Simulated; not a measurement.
**Dielectric function and optical constants of CsBr**

What colour and refractive index does CsBr have at this level of theory? The cell comes from an older database entry, whose edges can differ from later determinations, mostly by under a per cent.

Calculated with an electronic-structure code; DFT, PBE, plane-wave PAW, default files, scalar-relativistic, independent-particle optical response without local fields.

The database entry behind the starting cell differs from later determinations by our own check (0.1 to 0.3 % short, probably kX units), so it need not match the best structure at ambient conditions.

## 1. Set-up

The structure is cubic, space group Pm-3m (No. 221). The conventional cell has a = 4.286 Å, b = 4.286 Å, c = 4.286 Å, α = 90.00°, β = 90.00°, γ = 90.00°. Cs has 8 Br at 3.71 Å nearest. Br has 8 Cs at 3.71 Å nearest. Farther neighbours and most contacts between anions are not listed.

## 2. Ground state and bands

The self-consistent density comes first; it also tells whether there is a gap, which decides the occupations and the need for a Drude term.

This step: DFT, PBE, plane-wave PAW, default files, scalar-relativistic, ground state.

input.yaml

```yaml
crystal:
  lattice:
    - [4.286, 0.0, 0.0]
    - [0.0, 4.286, 0.0]
    - [0.0, 0.0, 4.286]
  atoms:
    - { symbol: Cs, position: [0.0, 0.0, 0.0] }
    - { symbol: Br, position: [0.5, 0.5, 0.5] }
kpoints:
  mp_grid: { grid: [5, 5, 5] }
  band_path:
    path:
      - [[0.0, 0.0, 0.0], [0.0, 0.5, 0.0], [0.5, 0.5, 0.0], [0.0, 0.0, 0.0], [0.5, 0.5, 0.5], [0.0, 0.5, 0.0]]
      - [[0.5, 0.5, 0.0], [0.5, 0.5, 0.5]]
    npoints: 10
scf:
  occupations: { method: fermi_dirac, width: 0.05 }
  n_extra_bands: 6
hamiltonian:
  xc: pbe
  pseudopotentials: { kind: paw }
output:
  forces: true
  stress: true
  populations: true
  write_bands: true
  write_density: true
  write_potential: true
  elf: true
  volumetric_format: npy
```

Started as:

```bash
$ dft run input.yaml --threads 4 --pin off --max-ram 8192MiB --backend cpu --events-out ev --progress --plain --runs-dir out
```

Numbers of over 12 decimals in the logs are rounded to 6 here.

Log:

```text
scf.n_extra_bands = 6 over 8 filled bands (N_el = 16.0): the run solves 14 bands
Engine: dft, x86_64-unknown-linux-gnu
Pseudopotentials: kind: paw
Pseudopotential: Cs, paw, valence charge 9, recommended cutoff 420 eV (normal), Cs.paw
Pseudopotential: Br, paw, valence charge 7, recommended cutoff 420 eV (normal), Br.paw
Functional definition: PBE
  parameter kappa = 0.804
  parameter beta = 0.066725
  exchange = pbe_x(kappa = kappa, mu = beta*pi^2/3)
  correlation = pbe_c(beta = beta)
Crystal: 2 atoms, lattice volume = 78.733 Å³
Basis set: ecut = 420 eV, 1551 PW (Γ), exchange–correlation on 60×60×60 points (8 copies of the dense FFT grid, shifted against one another)
Bands: 14, of which v1, the nominal top of the filled ones, is band 8 counted from 1 (7 counted from 0)
Symmetry: 48 space group operations
Space group: Pm-3m (ITA 221), of the structure as read, at distance tolerance 4.3e-5 Å
k-points: 10 of 125
Non-local potential: Cs, projectors of the file, l = 0: 3, l = 1: 2, l = 2: 2, l = 3: 2
Non-local potential: Br, projectors of the file, l = 0: 2, l = 1: 2, l = 2: 2
PAW form: soft (Blöchl's): semilocal exchange-correlation on the pseudo side does not see the compensation charge
PAW one-centre angular grid: Cs, 194 points (default); XC on 64 Gauss nodes
PAW one-centre angular grid: Br, 110 points (default); XC on 64 Gauss nodes
Initial density: superposition of atomic densities (neutral atoms: chi_scale 0, normalization atom), corrected by the library's trained network
Initial wavefunctions: pseudopotential atomic-orbital guess
Functional: x = pbe(κ = 0.804, μ = 0.219515), c = pbe(β = 0.066725)
SCF iter   1: F=—  HF=-8457.464316 eV  |F-HF|=—  |Δ(HF+E_count)|=         —  Δρ=3.42e-4  dr2=1.08e-4  ethr=1.77e-3  ⟨swp⟩=8.8  Hψ=987  notcnv=0
preconditioner: auto → Resta (q_TF=auto, 2.092 Å⁻¹)  ε∞=2.6  [insulator: Δε(μ)=4.534 eV  Ē_g=12.416 eV  σ=0.050 eV  W_gap=1.00  n_scr=18 (ndim 8)  ℏωp=15.7 eV  f_vac=0.000  D(μ)=0.00/eV (n_scr^D=0)  ε∞_Penn≈2.6]
SCF iter   2: F=—  HF=-8457.464634 eV  |F-HF|=—  |Δ(HF+E_count)|=   3.18e-4  Δρ=1.94e-4  dr2=3.28e-5  ethr=6.74e-7  ⟨swp⟩=3.4  Hψ=346  notcnv=0
SCF iter   3: F=—  HF=-8457.464752 eV  |F-HF|=—  |Δ(HF+E_count)|=   1.17e-4  Δρ=4.01e-5  dr2=1.22e-6  ethr=2.05e-7  ⟨swp⟩=2.0  Hψ=195  notcnv=0
iter 4 did not close the SCF: its close was put off for the readings that it lacked (scf_convergence_deferred on its scf_iter line)
SCF iter   4: F=-8457.464755 eV  HF=-8457.464755 eV  |F-HF|=1.20e-8  |Δ(HF+E_count)|=   3.03e-6  Δρ=8.48e-6  dr2=8.90e-8  ethr=7.63e-9  ⟨swp⟩=2.0  Hψ=205  notcnv=0
iter 5 did not close the SCF: its close was put off for the readings that it lacked (scf_convergence_deferred on its scf_iter line)
SCF iter   5: F=-8457.464755 eV  HF=-8457.464755 eV  |F-HF|=1.58e-8  |Δ(HF+E_count)|=   6.10e-9  Δρ=2.54e-6  dr2=2.81e-9  ethr=5.56e-10  ⟨swp⟩=2.0  Hψ=195  notcnv=0
SCF iter   6: F=-8457.464755 eV  HF=-8457.464755 eV  |F-HF|=1.09e-10  |Δ(HF+E_count)|=   1.71e-8  Δρ=2.51e-7  dr2=4.11e-11  ethr=1.75e-11  ⟨swp⟩=9.0  Hψ=885  notcnv=0
SCF 1 converged in 6 iterations: F = -8457.464755 eV  dr2 = 4.11e-11
  greatest PAW one-centre occupation: 0.926 electrons in one spin orbital (limit 2), on the Cs atom at site 0 (counted from 0), in its partial waves of l = 0
NSCF: frozen V_eff on 62 k-points
SCF converged after 6 iterations
Free energy (F): -8457.464755 eV
Harris-Foulkes:  -8457.464755 eV  (|F-HF|=1.09e-10)
Internal energy: -8457.464755 eV  (E = F + TS)
E sigma→0 (E₀):  -8457.464755 eV
Fermi energy:    5.430908 eV
--- Per-component energies (eV) ---
  E_band       = -56.924523
  E_kinetic    = 277.033924
  E_local      = -413.866348  (includes V_loc(G=0)·N_el)
  E_nonlocal   = 100.347761
  E_hartree    = 121.765357
  E_xc         = -440.101114
  E_vxc        = -231.697514  (∫ρ·V_xc dr)
  E_paw        = -7313.296815  (= ΣΔE_a)
  E_vpaw       = -32.273052  (= ΣTr[D̂ρ^β])
  E_aug_tail   = -0.000001  (compensation charges beyond the density's cutoff)
  E_ewald      = -789.347517
  E_smearing   = -0.000000  (= −TS)
  E_closure    = 0.000000  (closes the sum)
  Σ components = -8457.464755   (vs F -8457.464755, Δ=0.00e0)
--- Forces (eV/Å), atoms counted from 1 ---
  atom   1  Cs     0.00000000    -0.00000000     0.00000000
  atom   2  Br     0.00000000     0.00000000     0.00000000
  max |Σ_I F_I| component: 2.10e-30 eV/Å
--- Stress (GPa, compression-positive) ---
        1.054038      -0.000000       0.000000
        0.000000       1.054038       0.000000
        0.000000       0.000000       1.054038
  P = ⅓ Tr σ = 1.0540 GPa (10.540 kbar)
--- Band table (eV; the first three rows and the last of 10) ---
  k-point 0: bands = [... 4 lower, -3.2554, 3.0983, 3.0983, 3.0983, 7.6268, 8.0230, 8.0230, 12.2397, ... 2 higher]
  k-point 1: bands = [... 4 lower, -3.2191, 2.5519, 3.0286, 3.0286, 8.2733, 8.5279, 8.8647, 12.0311, ... 2 higher]
  k-point 2: bands = [... 4 lower, -3.1588, 1.8764, 2.9109, 2.9109, 8.8741, 10.0848, 10.5340, 11.5453, ... 2 higher]
  k-point 9: bands = [... 4 lower, -3.6329, 2.0551, 2.0551, 2.2122, 10.3542, 11.1091, 11.1091, 11.9388, ... 2 higher]
--- Löwdin populations: 2 sites ---
  site symbol       q [e]
     0     Cs      8.2532
     1     Br      7.6682
  spilling = 0.004913 (of n_electrons = 16.000000)
```

Elapsed: 0.9 s, on 4 threads of Intel Xeon Platinum 8488C (Sapphire Rapids), shared host; peak memory 0.39 GiB.

In the SCF lines HF is the Harris–Foulkes energy and dr2 the Hartree energy of the density residual, in eV; the loop may stop once dr2 is under the threshold and the program's other checks hold. Hψ counts applications of the Hamiltonian.

Read-outs, printed or worked out from the files:

* free energy: -8457.4648 eV
* Fermi energy: 5.431 eV
* gap by band count: 4.528 eV
* electrons: 16
* symmetry operations: 48
* pressure: 1.054 GPa
* gap on the k-mesh: 4.528 eV
* volume: 78.73 Å³
* gap on the path: 4.528 eV
* least direct gap on the path: 4.528 eV

There is a gap, 4.53 eV on the path, so no carriers' term is needed. The cell is left with a pressure of 1.1 GPa, as it stands unrelaxed at this level.

The electronic bands at the labelled points (eV, zero at the Fermi level; v1 is the highest filled band, c1 the lowest empty one):

```csv
point,v4,v3,v2,v1,c1,c2,c3,c4
Γ,-8.69,-2.33,-2.33,-2.33,2.20,2.59,2.59,6.81
halfway,-8.63,-3.08,-2.43,-2.43,2.98,3.50,3.84,6.55
X,-8.58,-3.65,-2.54,-2.54,3.60,4.99,5.45,5.81
halfway,-8.55,-3.27,-2.75,-2.44,3.53,3.98,5.57,5.60
M,-8.51,-2.90,-2.90,-2.34,2.94,3.18,4.91,4.91
halfway,-8.59,-3.11,-2.67,-2.44,3.44,3.81,4.63,5.64
Γ,-8.69,-2.33,-2.33,-2.33,2.20,2.59,2.59,6.81
halfway,-8.86,-2.87,-2.87,-2.87,4.60,4.70,4.70,5.21
R,-9.09,-3.51,-3.51,-3.51,6.01,6.01,6.01,6.83
halfway,-8.85,-3.21,-3.07,-2.66,4.24,4.46,4.79,5.71
X,-8.58,-3.65,-2.54,-2.54,3.60,4.99,5.45,5.81
jump to M,-8.51,-2.90,-2.90,-2.34,2.94,3.18,4.91,4.91
halfway,-8.81,-3.21,-3.21,-3.00,4.38,4.54,5.25,5.25
R,-9.09,-3.51,-3.51,-3.51,6.01,6.01,6.01,6.83
```

Electrostatic potential energy in the ac plane at fractional y = 0.000, with atoms of Cs within 0.2 Å of it. With pseudopotentials it is smooth inside the atoms' cores, unlike the true potential.

Ten even steps from '_' (-20 eV) to '@' (9 eV), each cell a mean:
```
..____::**%%@@@@%%%%++..__..
______==##%%@@@@@@%%**::____
__..==##%%@@@@@@@@%%%%**::..
++**##%%@@@@@@@@@@@@%%%%**++
%%%%%%@@@@@@@@@@@@@@@@%%%%%%
%%@@@@@@@@@@@@@@@@@@@@@@@@%%
@@@@@@@@@@@@@@@@@@@@@@@@@@@@
@@@@@@@@@@@@@@@@@@@@@@@@@@@@
%%%%%%@@@@@@@@@@@@@@@@@@%%%%
**##%%%%@@@@@@@@@@@@@@%%##**
::--++##%%@@@@@@@@@@%%##==::
____..++%%%%@@@@@@%%##==____
..____--##%%@@@@@@%%**..____
....__::**%%@@@@%%%%++____..
```
Atoms in or near the plane, at fractional coordinates: Cs at (0.00, 0.00).

Valence density in the ac plane at fractional y = 0.000, with atoms of Cs within 0.2 Å of it. It is the smooth field of the valence electrons, not physical close to the nuclei.

Values in e/Å³, 14 rows by 14 columns, each cell a mean:
```
0.4 0.8 1.1 0.7 0.3 0.1 0.0 0.0 0.0 0.1 0.4 0.9 1.0 0.6
1.0 1.1 0.9 0.5 0.2 0.1 0.0 0.0 0.0 0.1 0.3 0.7 1.0 1.0
1.0 0.8 0.6 0.3 0.1 0.0 0.0 0.0 0.0 0.1 0.2 0.4 0.7 0.9
0.4 0.4 0.2 0.1 0.1 0.0 0.0 0.0 0.0 0.0 0.1 0.2 0.3 0.4
0.1 0.1 0.1 0.0 0.0 0.0 0.0 0.0 0.0 0.0 0.0 0.1 0.1 0.1
0.0 0.0 0.0 0.0 0.0 0.0 0.0 0.0 0.0 0.0 0.0 0.0 0.0 0.0
0.0 0.0 0.0 0.0 0.0 0.0 0.0 0.0 0.0 0.0 0.0 0.0 0.0 0.0
0.0 0.0 0.0 0.0 0.0 0.0 0.0 0.0 0.0 0.0 0.0 0.0 0.0 0.0
0.1 0.1 0.1 0.0 0.0 0.0 0.0 0.0 0.0 0.0 0.0 0.0 0.1 0.1
0.3 0.2 0.2 0.1 0.0 0.0 0.0 0.0 0.0 0.0 0.1 0.1 0.2 0.3
0.8 0.7 0.4 0.2 0.1 0.0 0.0 0.0 0.0 0.0 0.1 0.3 0.5 0.7
1.1 1.1 0.8 0.4 0.2 0.1 0.0 0.0 0.0 0.1 0.2 0.6 0.9 1.1
0.6 0.9 1.1 0.7 0.2 0.1 0.0 0.0 0.0 0.1 0.4 0.8 1.1 0.8
0.1 0.6 1.1 0.8 0.3 0.1 0.0 0.0 0.0 0.1 0.4 1.0 1.0 0.4
```
Atoms in or near the plane, at fractional coordinates: Cs at (0.00, 0.00).

## 3. Spectrum

With the density converged, the vertical transitions are summed over the zone.

This step: DFT, PBE, plane-wave PAW, default files, scalar-relativistic, independent-particle optical response without local fields.

input.yaml, the sections that differ from step 2:

```yaml
kpoints:
  mp_grid: { grid: [5, 5, 5] }
scf:
  occupations: { method: fixed }
output:
  optics:
    e_range: [0, 22]
    de: 0.05
    sigma: 0.15
    nscf_kmesh: { grid: [8, 8, 8] }
    bands: { spectra_wanted_up_to: 22 }
# crystal, hamiltonian: as in step 2
```

Log:

```text
[...]
Crystal: 2 atoms, lattice volume = 78.733 Å³
Basis set: ecut = 420 eV, 1551 PW (Γ)
Bands: 12, of which v1, the nominal top of the filled ones, is band 8 counted from 1 (7 counted from 0)
Symmetry: 48 space group operations
[...]
k-points: 10 of 125
[...]
SCF iter   1: F=—  HF=-8457.464301 eV  |F-HF|=—  |Δ(HF+E_count)|=         —  Δρ=3.36e-4  dr2=1.01e-4  ethr=1.77e-3  ⟨swp⟩=6.5  Hψ=696  notcnv=0  defer=15
[...]
SCF iter   7: F=-8457.464774 eV  HF=-8457.464774 eV  |F-HF|=1.82e-12  |Δ(HF+E_count)|=  3.82e-11  Δρ=6.26e-8  dr2=1.85e-12  ethr=1.00e-12  ⟨swp⟩=6.9  Hψ=634  notcnv=0
SCF 1 converged in 7 iterations: F = -8457.464774 eV  dr2 = 1.85e-12
[...]
NSCF: frozen V_eff on 35 k-points
output.optics: what the bands over the 45 summed would add to eps1, eps2 and the energy-loss function is held between a lower and an upper bound (7 Lanczos steps). eps1, eps2 and their loss function (loss_summed_bands) are given on every row as the summed bands alone make them. Along an axis, on a row where the two bounds hold the loss function to about 1 % of the greater of itself and 0.5 % of |1/eps|, its cell (loss_completed) is given, with the completed eps1 and eps2 that it is formed of (a cell that is left empty reads nan in the table and null in the record). The two bounds hold it so along every axis on all 441 rows up to 22.000 eV. [rest of the remark cut]
SCF converged after 7 iterations
Free energy (F): -8457.464774 eV
[...]
Internal energy: -8457.464774 eV  (E = F + TS)
E sigma→0 (E₀):  -8457.464774 eV
Fermi energy:    3.098341 eV
[...]
--- Band table (eV; the first three rows and the last of 10) ---
  k-point 0: bands = [... 4 lower, -3.2554, 3.0983, 3.0983, 3.0983, 7.6270, 8.0232, 8.0232, 12.2397]
  k-point 1: bands = [... 4 lower, -3.2192, 2.5519, 3.0286, 3.0286, 8.2735, 8.5281, 8.8649, 12.0311]
  k-point 2: bands = [... 4 lower, -3.1588, 1.8765, 2.9109, 2.9109, 8.8743, 10.0850, 10.5342, 11.5453]
  k-point 9: bands = [... 4 lower, -3.6329, 2.0551, 2.0551, 2.2123, 10.3542, 11.1091, 11.1091, 11.9390]
```

It took 8.1 s on 4 threads; peak memory 0.78 GiB; 30 s of CPU time.

This step gave:

| Item | Value |
| --- | --- |
| electronic dielectric constant ε∞, mean over x, y and z (by symmetry where fewer were run) | 3.361 |
| absorption onset, first axis (α over 10⁴ cm⁻¹, or the direct gap if that lies higher) | 4.529 eV |
| main peak of Im epsilon, first axis | 8.387 eV |
| least direct gap on the mesh | 4.529 eV |
| bands summed | 45 |
| spectra valid up to | 27.45 eV |
| program's estimate of the k-sum error in Im epsilon | 0.06 % |
| electrons in the f-sum | 15.82 |

Table of Im ε, any direction by photon energy; read off at these points:

```csv
photon energy (eV),"Im ε, any direction"
4.00,0
4.50,0.0704
5.00,0.638
5.50,1.35
6.00,3.58
6.40,5.72
6.50,5.66
7.00,3.89
7.50,3.12
8.00,4.21
8.40,5.87
8.50,5.32
9.00,2.09
9.50,1.40
10.00,1.03
10.50,0.969
11.00,1.14
11.50,1.99
12.00,4.56
12.15,5.01
12.50,4.03
13.00,3.80
13.50,2.97
14.00,2.58
14.50,3.16
14.90,3.45
15.00,3.33
15.50,1.76
16.00,1.22
16.50,0.930
17.00,1.31
17.50,0.674
18.00,0.675
18.50,1.00
19.00,0.862
19.50,0.346
20.00,0.389
20.50,0.364
21.00,0.379
21.50,0.358
22.00,0.227
```

The Re ε, any direction by photon energy:

```csv
photon energy (eV),"Re ε, any direction"
0,3.36
1,3.40
2,3.51
3,3.75
4,4.25
5,5.47
6,6.85
7,1.49
8,3.32
9,-0.332
10,1.23
11,2.68
12,3.38
13,0.293
14,0.328
15,-1.12
16,-1.35
17,-0.588
18,-0.124
19,-0.313
20,-0.0510
21,0.0696
22,0.106
```

The reflectivity at normal incidence, any direction has structure finer than the step of the table below, so its rows give means over 0.5 eV, whole bins alone (the curve runs from 0 to 22 eV). Peaks (eV: height): 6.75: 26.5, 8.60: 33.6, 13.05: 25.7, 16.05: 50.1, 17.25: 42.0, 19.40: 48.2.

Reflectivity at normal incidence, any direction against photon energy; means over each step:

```csv
photon energy (eV),"reflectivity at normal incidence, any direction (%)"
0.5,8.69
1.0,8.80
1.5,8.98
2.0,9.26
2.5,9.65
3.0,10.2
3.5,10.9
4.0,12.0
4.5,14.0
5.0,16.2
5.5,19.0
6.0,23.6
6.5,26.1
7.0,21.4
7.5,16.2
8.0,20.5
8.5,31.2
9.0,24.1
9.5,11.1
10.0,4.87
10.5,4.65
11.0,7.68
11.5,13.2
12.0,21.7
12.5,23.7
13.0,24.5
13.5,22.1
14.0,20.4
14.5,24.6
15.0,34.5
15.5,39.6
16.0,45.2
16.5,30.8
17.0,31.2
17.5,32.5
18.0,21.6
18.5,20.7
19.0,28.8
19.5,42.1
20.0,25.9
20.5,21.7
21.0,18.4
21.5,19.9
```

The loss function −Im 1/ε at q → 0, any direction by energy loss; read off at these points:

```csv
energy loss (eV),"loss function −Im 1/ε at q → 0, any direction"
4.0,0
4.5,0.00301
5.0,0.0210
5.5,0.0334
6.0,0.0599
6.5,0.118
7.0,0.224
7.5,0.204
8.0,0.146
8.5,0.187
9.0,0.466
9.5,0.626
10.0,0.402
10.5,0.244
11.0,0.135
11.5,0.116
12.0,0.142
12.5,0.236
13.0,0.261
13.5,0.334
14.0,0.382
14.5,0.316
15.0,0.270
15.5,0.369
16.0,0.367
16.5,0.909
17.0,0.635
17.5,1.21
18.0,1.43
18.5,0.970
19.0,1.02
19.5,1.55
20.0,2.53
20.5,2.74
21.0,2.55
21.5,2.73
22.0,3.62
```

Values under 1 per cm are given as 1. Absorption coefficient, any direction against photon energy:

```csv
photon energy (eV),"absorption coefficient, any direction (1/cm)"
0.000,1
0.500,1
1.000,1
1.500,1
2.000,1
2.500,1
3.000,1
3.500,1
4.000,1
4.500,7298
5.000,69008
5.500,1.5e5
6.000,4.0e5
6.500,8.0e5
7.000,8.2e5
7.500,6.7e5
8.000,8.2e5
8.500,1.4e6
9.000,1.0e6
9.500,6.7e5
10.000,4.4e5
10.500,3.8e5
11.000,3.8e5
11.500,5.9e5
12.000,1.3e6
12.500,1.6e6
13.000,1.7e6
13.500,1.6e6
14.000,1.5e6
14.500,1.8e6
15.000,2.3e6
15.500,2.1e6
16.000,2.0e6
16.500,1.4e6
17.000,1.7e6
17.500,1.3e6
18.000,1.2e6
18.500,1.4e6
19.000,1.5e6
19.500,1.2e6
20.000,9.5e5
20.500,8.8e5
21.000,8.5e5
21.500,8.6e5
22.000,6.0e5
```

(Part 1 of 2 ends here.)

[Logs are printed without paths, hosts, clocks, repeated set-up lines and the standing remarks that a program may print on its own settings, such as how far it seeks lower states.]

[Hosts, paths, dates, database ids (printed as entryN), source tags and the programs' standing remarks are cut or masked in the printed files.]
